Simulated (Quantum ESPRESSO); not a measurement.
# BaMn2Sb2: which magnetic order is lowest, part 2 of 2

A self-consistent run ends on one state, which hangs on the start. Several orders of BaMn2Sb2 are started in Quantum ESPRESSO and their energies compared.

Quantum ESPRESSO 7.5; PBE; plane waves with GBRV 1.5 PBE potentials, no spin-orbit coupling.

So far, absolute magnetization (μB): step 2 (run 1, typed as ferro ++) 8.09.

## (3) Start 2: antiferro +−

Contents of pw.in:

```
&CONTROL
  calculation = 'scf'
  prefix = 'pwscf'
  outdir = './tmp'
  pseudo_dir = './pseudo'
  disk_io = 'nowf'
  tprnfor = .true.
  tstress = .true.
/
&SYSTEM
  ibrav = 0
  celldm(1) = 8
  nat = 5
  ntyp = 4
  ecutwfc = 40
  ecutrho = 280
  nbnd = 45
  occupations = 'smearing'
  smearing = 'fd'
  degauss = 0.00734986
  nspin = 2
  starting_magnetization(1) = 0
  starting_magnetization(2) = 0.2333
  starting_magnetization(3) = -0.2333
  starting_magnetization(4) = 0
/
&ELECTRONS
  conv_thr = 1d-08
  electron_maxstep = 150
  mixing_beta = 0.3
/
ATOMIC_SPECIES
Ba    137.3270 ba_pbe_v1.uspp.F.UPF
Mn1    54.9380 mn_pbe_v1.5.uspp.F.UPF
Mn2    54.9380 mn_pbe_v1.5.uspp.F.UPF
Sb    121.7600 sb_pbe_v1.4.uspp.F.UPF
CELL_PARAMETERS alat
  -0.5350648500468    0.5350648500468    1.5287676478349
   0.5350648500468   -0.5350648500468    1.5287676478349
   0.5350648500468    0.5350648500468   -1.5287676478349
ATOMIC_POSITIONS crystal
Ba      0.0000000000    0.0000000000    0.0000000000
Mn1     0.7500000000    0.2500000000    0.5000000000
Mn2     0.2500000000    0.7500000000    0.5000000000
Sb      0.6362330000    0.6362330000    0.0000000000
Sb      0.3637670000    0.3637670000    0.0000000000
K_POINTS automatic
10 10 10 0 0 0
```

Command:

```sh
OMP_NUM_THREADS=1 mpirun -n 8 pw.x -nk 8 -in pw.in > pw.out
```

The log of the run:

```text
[banner, memory and clock lines left out]
Program PWSCF v.7.5 starts

     Message from routine setup:
     using ibrav=0 with symmetry is DISCOURAGED, use correct ibrav instead

     bravais-lattice index     =            0
     lattice parameter (alat)  =       8.0000  a.u.
     unit-cell volume          =     896.3637 (a.u.)^3
     number of atoms/cell      =            5
     number of atomic types    =            4
     number of electrons       =        70.00
     number of Kohn-Sham states=           45
     kinetic-energy cutoff     =      40.0000  Ry
     charge density cutoff     =     280.0000  Ry
     scf convergence threshold =      1.0E-08
     mixing beta               =       0.3000
     number of iterations used =            8  plain     mixing
     Exchange-correlation=  SLA  PW   PBX  PBC
                           (   1   4   3   4   0   0   0)

     celldm(1)=   8.000000  celldm(2)=   0.000000  celldm(3)=   0.000000
     celldm(4)=   0.000000  celldm(5)=   0.000000  celldm(6)=   0.000000

     crystal axes: (cart. coord. in units of alat)
               a(1) = (  -0.535065   0.535065   1.528768 )
               a(2) = (   0.535065  -0.535065   1.528768 )
               a(3) = (   0.535065   0.535065  -1.528768 )

     reciprocal axes: (cart. coord. in units 2 pi/alat)
               b(1) = ( -0.000000  0.934466  0.327061 )
               b(2) = (  0.934466 -0.000000  0.327061 )
               b(3) = (  0.934466  0.934466  0.000000 )

     PseudoPot. # 1 for Ba read from file:
     ba_pbe_v1.uspp.F.UPF
     Pseudo is Ultrasoft + core correction, Zval = 10.0

     PseudoPot. # 2 for Mn read from file:
     mn_pbe_v1.5.uspp.F.UPF
     Pseudo is Ultrasoft + core correction, Zval = 15.0

     PseudoPot. # 3 for Mn read from file:
     mn_pbe_v1.5.uspp.F.UPF
     Pseudo is Ultrasoft + core correction, Zval = 15.0

     PseudoPot. # 4 for Sb read from file:
     sb_pbe_v1.4.uspp.F.UPF
     Pseudo is Ultrasoft + core correction, Zval = 15.0

     atomic species   valence    mass     pseudopotential
     Ba               10.00   137.32700     Ba( 1.00)
     Mn1              15.00    54.93800     Mn( 1.00)
     Mn2              15.00    54.93800     Mn( 1.00)
     Sb               15.00   121.76000     Sb( 1.00)

     Starting magnetic structure
     atomic species   magnetization
     Ba              0.000
     Mn1             0.233
     Mn2            -0.233
     Sb              0.000

      8 Sym. Ops. (no inversion) found

   Cartesian axes

     site n.     atom                  positions (alat units)
         1        Ba     tau(   1) = (   0.0000000   0.0000000   0.0000000  )
         2        Mn1    tau(   2) = (   0.0000000   0.5350649   0.7643838  )
         3        Mn2    tau(   3) = (   0.5350649   0.0000000   0.7643838  )
         4        Sb     tau(   4) = (  -0.0000000   0.0000000   1.9453049  )
         5        Sb     tau(   5) = (   0.0000000   0.0000000   1.1122304  )

     number of k points=   102  Fermi-Dirac smearing, width (Ry)=  0.0073

     Number of k-points >= 100: set verbosity='high' to print them.

     Dense  grid:    70853 G-vectors     FFT dimensions: (  75,  75,  75)

     Smooth grid:    30689 G-vectors     FFT dimensions: (  60,  60,  60)

     Check: negative core charge=   -0.000022
     Generating pointlists ...
     new r_m :   0.3563 (alat units)  2.8504 (a.u.) for type    1
     new r_m :   0.2633 (alat units)  2.1060 (a.u.) for type    2
     new r_m :   0.2633 (alat units)  2.1060 (a.u.) for type    3
     new r_m :   0.2633 (alat units)  2.1060 (a.u.) for type    4

     Initial potential from superposition of free atoms

     starting charge      66.9848, renormalised to      70.0000

     negative rho (up, down):  5.003E-02 5.003E-02
     Starting wfcs are   57 randomized atomic wfcs

     Self-consistent Calculation

     iteration #  1     ecut=    40.00 Ry     beta= 0.30
     Davidson diagonalization with overlap
     ethr =  1.00E-02,  avg # of iterations =  3.7

     negative rho (up, down):  4.506E-02 4.506E-02

     total energy              =    -856.97930475 Ry
     estimated scf accuracy    <      16.47559583 Ry

     total magnetization       =    -0.00 Bohr mag/cell
     absolute magnetization    =     4.24 Bohr mag/cell

     iteration #  2     ecut=    40.00 Ry     beta= 0.30
     Davidson diagonalization with overlap
     ethr =  1.00E-02,  avg # of iterations =  4.5

     negative rho (up, down):  4.450E-02 4.449E-02

     total energy              =    -859.81988992 Ry
     estimated scf accuracy    <      44.24950008 Ry

     total magnetization       =    -0.00 Bohr mag/cell
     absolute magnetization    =     0.54 Bohr mag/cell

     [... further iterations left out ...]

     iteration # 16     ecut=    40.00 Ry     beta= 0.30
     Davidson diagonalization with overlap
     ethr =  5.08E-11,  avg # of iterations =  3.5

     negative rho (up, down):  4.364E-02 4.364E-02

     total energy              =    -862.74903948 Ry
     estimated scf accuracy    <       0.00000001 Ry

     total magnetization       =     0.00 Bohr mag/cell
     absolute magnetization    =     8.26 Bohr mag/cell

     iteration # 17     ecut=    40.00 Ry     beta= 0.30
     Davidson diagonalization with overlap
     ethr =  2.04E-11,  avg # of iterations =  2.0

     negative rho (up, down):  4.364E-02 4.364E-02

     Magnetic moment per site  (integrated on atomic sphere of radius R)
     atom   1 (R=0.356)  charge=  8.1797  magn=  0.0000
     atom   2 (R=0.263)  charge= 13.4994  magn=  3.6846
     atom   3 (R=0.263)  charge= 13.4994  magn= -3.6846
     atom   4 (R=0.263)  charge= 12.3084  magn= -0.0000
     atom   5 (R=0.263)  charge= 12.3084  magn= -0.0000

     End of self-consistent calculation

     Number of k-points >= 100: set verbosity='high' to print the bands.

     the Fermi energy is    10.8731 ev

!    total energy              =    -862.74903948 Ry
     estimated scf accuracy    <          3.4E-09 Ry
     smearing contrib. (-TS)   =      -0.00286225 Ry
     internal energy E=F+TS    =    -862.74617723 Ry

     The total energy is F=E-TS. E is the sum of the following terms:
     one-electron contribution =    -527.95349838 Ry
     hartree contribution      =     294.96301750 Ry
     xc contribution           =    -169.31910610 Ry
     ewald contribution        =    -460.43659025 Ry

     total magnetization       =     0.00 Bohr mag/cell
     absolute magnetization    =     8.26 Bohr mag/cell

     convergence has been achieved in  17 iterations

     negative rho (up, down):  4.364E-02 4.364E-02

     Forces acting on atoms (cartesian axes, Ry/au):

     atom    1 type  1   force =     0.00000000   -0.00000000    0.00000000
     atom    2 type  2   force =     0.00000000   -0.00000000   -0.00000000
     atom    3 type  3   force =    -0.00000000    0.00000000    0.00000000
     atom    4 type  4   force =    -0.00000000   -0.00000000   -0.00001780
     atom    5 type  4   force =     0.00000000    0.00000000    0.00001780

     Total force =     0.000025     Total SCF correction =     0.000021
     SCF correction compared to forces is large: reduce conv_thr to get better values

     Computing stress (Cartesian axis) and pressure

     negative rho (up, down):  4.364E-02 4.364E-02
          total   stress  (Ry/bohr**3)                   (kbar)     P=        3.95
  -0.00002482  -0.00000000  -0.00000000           -3.65       -0.00       -0.00
   0.00000000  -0.00002482  -0.00000000            0.00       -3.65       -0.00
   0.00000000   0.00000000   0.00013017            0.00        0.00       19.15
```

The job ended after 10 min (8 MPI ranks of Arm Neoverse N1, shared host; peak memory 2.3 GiB; 82 min of CPU time).

Spin moment in the atom's sphere by atom:

```csv
atom,spin moment in the atom's sphere (μB)
Ba1,0.00
Mn2,3.68
Mn3,-3.68
Sb4,0.00
Sb5,0.00
```

Read from the output:

```
smearing term TS       : 0.03894 eV
pressure               : 0.3948 GPa
magnetization          : 0 μB
absolute magnetization : 8.259 μB
final state            : antiferromagnetic
```

## (4) Run 3 (antiferro q=(1/2,1/2,1/2) +−+−)

The cell is doubled to 10 atoms to hold this order. The wavevector q is in fractions of the reciprocal vectors of the crystal's primitive cell, as the cells of these inputs are built from it; moments change sign between cells as cos(2π q·R).

Contents of pw.in:

```
&CONTROL
  calculation = 'scf'
  prefix = 'pwscf'
  outdir = './tmp'
  pseudo_dir = './pseudo'
  disk_io = 'nowf'
  tprnfor = .true.
  tstress = .true.
/
&SYSTEM
  ibrav = 0
  celldm(1) = 8
  nat = 10
  ntyp = 4
  ecutwfc = 40
  ecutrho = 280
  nbnd = 86
  occupations = 'smearing'
  smearing = 'fd'
  degauss = 0.00734986
  nspin = 2
  starting_magnetization(1) = 0
  starting_magnetization(2) = 0.2333
  starting_magnetization(3) = -0.2333
  starting_magnetization(4) = 0
/
&ELECTRONS
  conv_thr = 2d-08
  electron_maxstep = 150
  mixing_beta = 0.3
/
ATOMIC_SPECIES
Ba    137.3270 ba_pbe_v1.uspp.F.UPF
Mn1    54.9380 mn_pbe_v1.5.uspp.F.UPF
Mn2    54.9380 mn_pbe_v1.5.uspp.F.UPF
Sb    121.7600 sb_pbe_v1.4.uspp.F.UPF
CELL_PARAMETERS alat
  -1.0701297000936    1.0701297000936    3.0575352956698
   0.0000000000000    0.0000000000000    3.0575352956698
   0.0000000000000    1.0701297000936    0.0000000000000
ATOMIC_POSITIONS crystal
Ba      0.0000000000    0.0000000000    0.0000000000
Ba      0.5000000000    0.0000000000    0.0000000000
Mn1     0.0000000000    0.2500000000    0.5000000000
Mn2     0.5000000000    0.2500000000    0.5000000000
Mn1     0.5000000000    0.7500000000    0.5000000000
Mn2     0.0000000000    0.7500000000    0.5000000000
Sb      0.0000000000    0.6362330000    0.0000000000
Sb      0.5000000000    0.6362330000    0.0000000000
Sb      0.0000000000    0.3637670000    0.0000000000
Sb      0.5000000000    0.3637670000    0.0000000000
K_POINTS automatic
5 10 10 0 0 0
```

The log of the run:

```text
     [... lines left out ...]
Program PWSCF v.7.5 starts
     [... lines left out ...]
     number of atoms/cell      =           10
     [... lines left out ...]
     number of electrons       =       140.00
     number of Kohn-Sham states=           86
     kinetic-energy cutoff     =      40.0000  Ry
     charge density cutoff     =     280.0000  Ry
     scf convergence threshold =      2.0E-08
     [... lines left out ...]
     16 Sym. Ops., with inversion, found ( 8 have fractional translation)
     [... lines left out ...]
     number of k points=    63  Fermi-Dirac smearing, width (Ry)=  0.0073
     [... lines left out ...]
     iteration # 18     ecut=    40.00 Ry     beta= 0.30
     [... lines left out ...]
     Magnetic moment per site  (integrated on atomic sphere of radius R)
     atom   1 (R=0.356)  charge=  8.1953  magn= -0.0000
     atom   2 (R=0.356)  charge=  8.1953  magn= -0.0000
     atom   3 (R=0.263)  charge= 13.5066  magn=  3.6173
     atom   4 (R=0.263)  charge= 13.5066  magn= -3.6173
     atom   5 (R=0.263)  charge= 13.5066  magn=  3.6173
     atom   6 (R=0.263)  charge= 13.5066  magn= -3.6173
     atom   7 (R=0.263)  charge= 12.2906  magn=  0.0473
     atom   8 (R=0.263)  charge= 12.2907  magn= -0.0473
     atom   9 (R=0.263)  charge= 12.2907  magn= -0.0473
     atom  10 (R=0.263)  charge= 12.2906  magn=  0.0473
     [... lines left out ...]
     the Fermi energy is    10.7668 ev
!    total energy              =   -1725.42790840 Ry
     estimated scf accuracy    <          6.9E-09 Ry
     smearing contrib. (-TS)   =      -0.02203836 Ry
     [... lines left out ...]
     total magnetization       =    -0.00 Bohr mag/cell
     absolute magnetization    =    16.06 Bohr mag/cell
     convergence has been achieved in  18 iterations
     [... lines left out ...]
     Total force =     0.002154     Total SCF correction =     0.000232
     [... lines left out ...]
          total   stress  (Ry/bohr**3)                   (kbar)     P=        2.72
     [... lines left out ...]
```

The job ended after 32 min (8 MPI ranks; peak memory 4.5 GiB; 4.3 h of CPU time).

Spin moment in the atom's sphere by atom:

| atom | spin moment in the atom's sphere (μB) |
| --- | --- |
| Ba1 | 0.00 |
| Ba2 | 0.00 |
| Mn3 | 3.62 |
| Mn4 | -3.62 |
| Mn5 | 3.62 |
| Mn6 | -3.62 |
| Sb7 | 0.05 |
| Sb8 | -0.05 |
| Sb9 | -0.05 |
| Sb10 | 0.05 |

This step gave:

```
smearing term TS       : 0.2998 eV
pressure               : 0.2718 GPa
magnetization          : 0 μB
absolute magnetization : 16.06 μB
final state            : antiferromagnetic
```

## (5) Run 4 (no spin polarisation)

Contents of pw.in:

```
&CONTROL
  calculation = 'scf'
  prefix = 'pwscf'
  outdir = './tmp'
  pseudo_dir = './pseudo'
  disk_io = 'nowf'
  tprnfor = .true.
  tstress = .true.
/
&SYSTEM
  ibrav = 0
  celldm(1) = 8
  nat = 5
  ntyp = 3
  ecutwfc = 40
  ecutrho = 280
  nbnd = 45
  occupations = 'smearing'
  smearing = 'fd'
  degauss = 0.00734986
/
&ELECTRONS
  conv_thr = 1d-08
  electron_maxstep = 150
  mixing_beta = 0.3
/
ATOMIC_SPECIES
Ba    137.3270 ba_pbe_v1.uspp.F.UPF
Mn     54.9380 mn_pbe_v1.5.uspp.F.UPF
Sb    121.7600 sb_pbe_v1.4.uspp.F.UPF
CELL_PARAMETERS alat
  -0.5350648500468    0.5350648500468    1.5287676478349
   0.5350648500468   -0.5350648500468    1.5287676478349
   0.5350648500468    0.5350648500468   -1.5287676478349
ATOMIC_POSITIONS crystal
Ba      0.0000000000    0.0000000000    0.0000000000
Mn      0.7500000000    0.2500000000    0.5000000000
Mn      0.2500000000    0.7500000000    0.5000000000
Sb      0.6362330000    0.6362330000    0.0000000000
Sb      0.3637670000    0.3637670000    0.0000000000
K_POINTS automatic
10 10 10 0 0 0
```

The log of the run:

```text
     [... lines left out ...]
Program PWSCF v.7.5 starts
     [... lines left out ...]
     number of atoms/cell      =            5
     [... lines left out ...]
     number of electrons       =        70.00
     number of Kohn-Sham states=           45
     kinetic-energy cutoff     =      40.0000  Ry
     charge density cutoff     =     280.0000  Ry
     scf convergence threshold =      1.0E-08
     [... lines left out ...]
     16 Sym. Ops., with inversion, found
     [... lines left out ...]
     number of k points=   102  Fermi-Dirac smearing, width (Ry)=  0.0073
     [... lines left out ...]
     iteration # 15     ecut=    40.00 Ry     beta= 0.30
     [... lines left out ...]
     the Fermi energy is    10.4684 ev
!    total energy              =    -862.57747666 Ry
     estimated scf accuracy    <          6.9E-09 Ry
     smearing contrib. (-TS)   =      -0.02576798 Ry
     [... lines left out ...]
     convergence has been achieved in  15 iterations
     [... lines left out ...]
     Total force =     0.085885     Total SCF correction =     0.000230
     [... lines left out ...]
          total   stress  (Ry/bohr**3)                   (kbar)     P=      -81.39
     [... lines left out ...]
```

Elapsed: 4.4 min, on 8 MPI ranks; peak memory 1.5 GiB.

Numbers from this step:

```yaml
smearing_term_ts: 0.3506 eV
pressure: -8.139 GPa
final_state: non-magnetic (no spin polarisation)
```

## (6) Energies of the orders

An order is kept where moments of 0.15 μB or more survive with the typed signs; meshes match where a doubled cell samples the same k points as the first cell.

Orders:

```csv
start,final state,typed order kept,energy over the lowest (meV a seeded atom),largest site moment (μB),net moment (μB a cell of the first run),mesh matched,CPU time (s)
ferro ++,ferromagnetic,yes,215.7,3.606,7.635,yes,4732
antiferro +-,antiferromagnetic,yes,0,3.685,0,yes,4906
"antiferro q=(1/2,1/2,1/2) +-+-",antiferromagnetic,yes,238.7,3.617,0,yes,15573
no spin polarisation,non-magnetic,-,1167,0,0,yes,2092
```

## (7) What came out

```yaml
lowest_state_found: antiferromagnetic (from antiferro +-)
largest_site_moment: 3.68 μB
next_state_with_moments: ferromagnetic, 216 meV a seeded atom higher
state_without_moments: 1167 meV a seeded atom higher
```

In words: Forming the moments gains more than four times the spread of the orders, as local moments do. Only these 4 starts were compared; other wavevectors, canted and longer-period orders were not. Energies are free energies at an electronic temperature of 1160 K, which lowers moments and differences where the moments are itinerant.

[Logs and program files are shortened in this print: banners, set-up blocks, solver, clock and traceback lines can be left out without a mark of their own.]

[Logs are printed without paths, hosts, clocks, repeated set-up lines and the standing remarks that a program may print on its own settings, such as how far it seeks lower states.]

[Hosts, paths, dates, database ids (printed as entryN), source tags and the programs' standing remarks are cut or masked in the printed files.]

[Where a cell is said to come from a database of computed structures, the database is the Materials Project.]
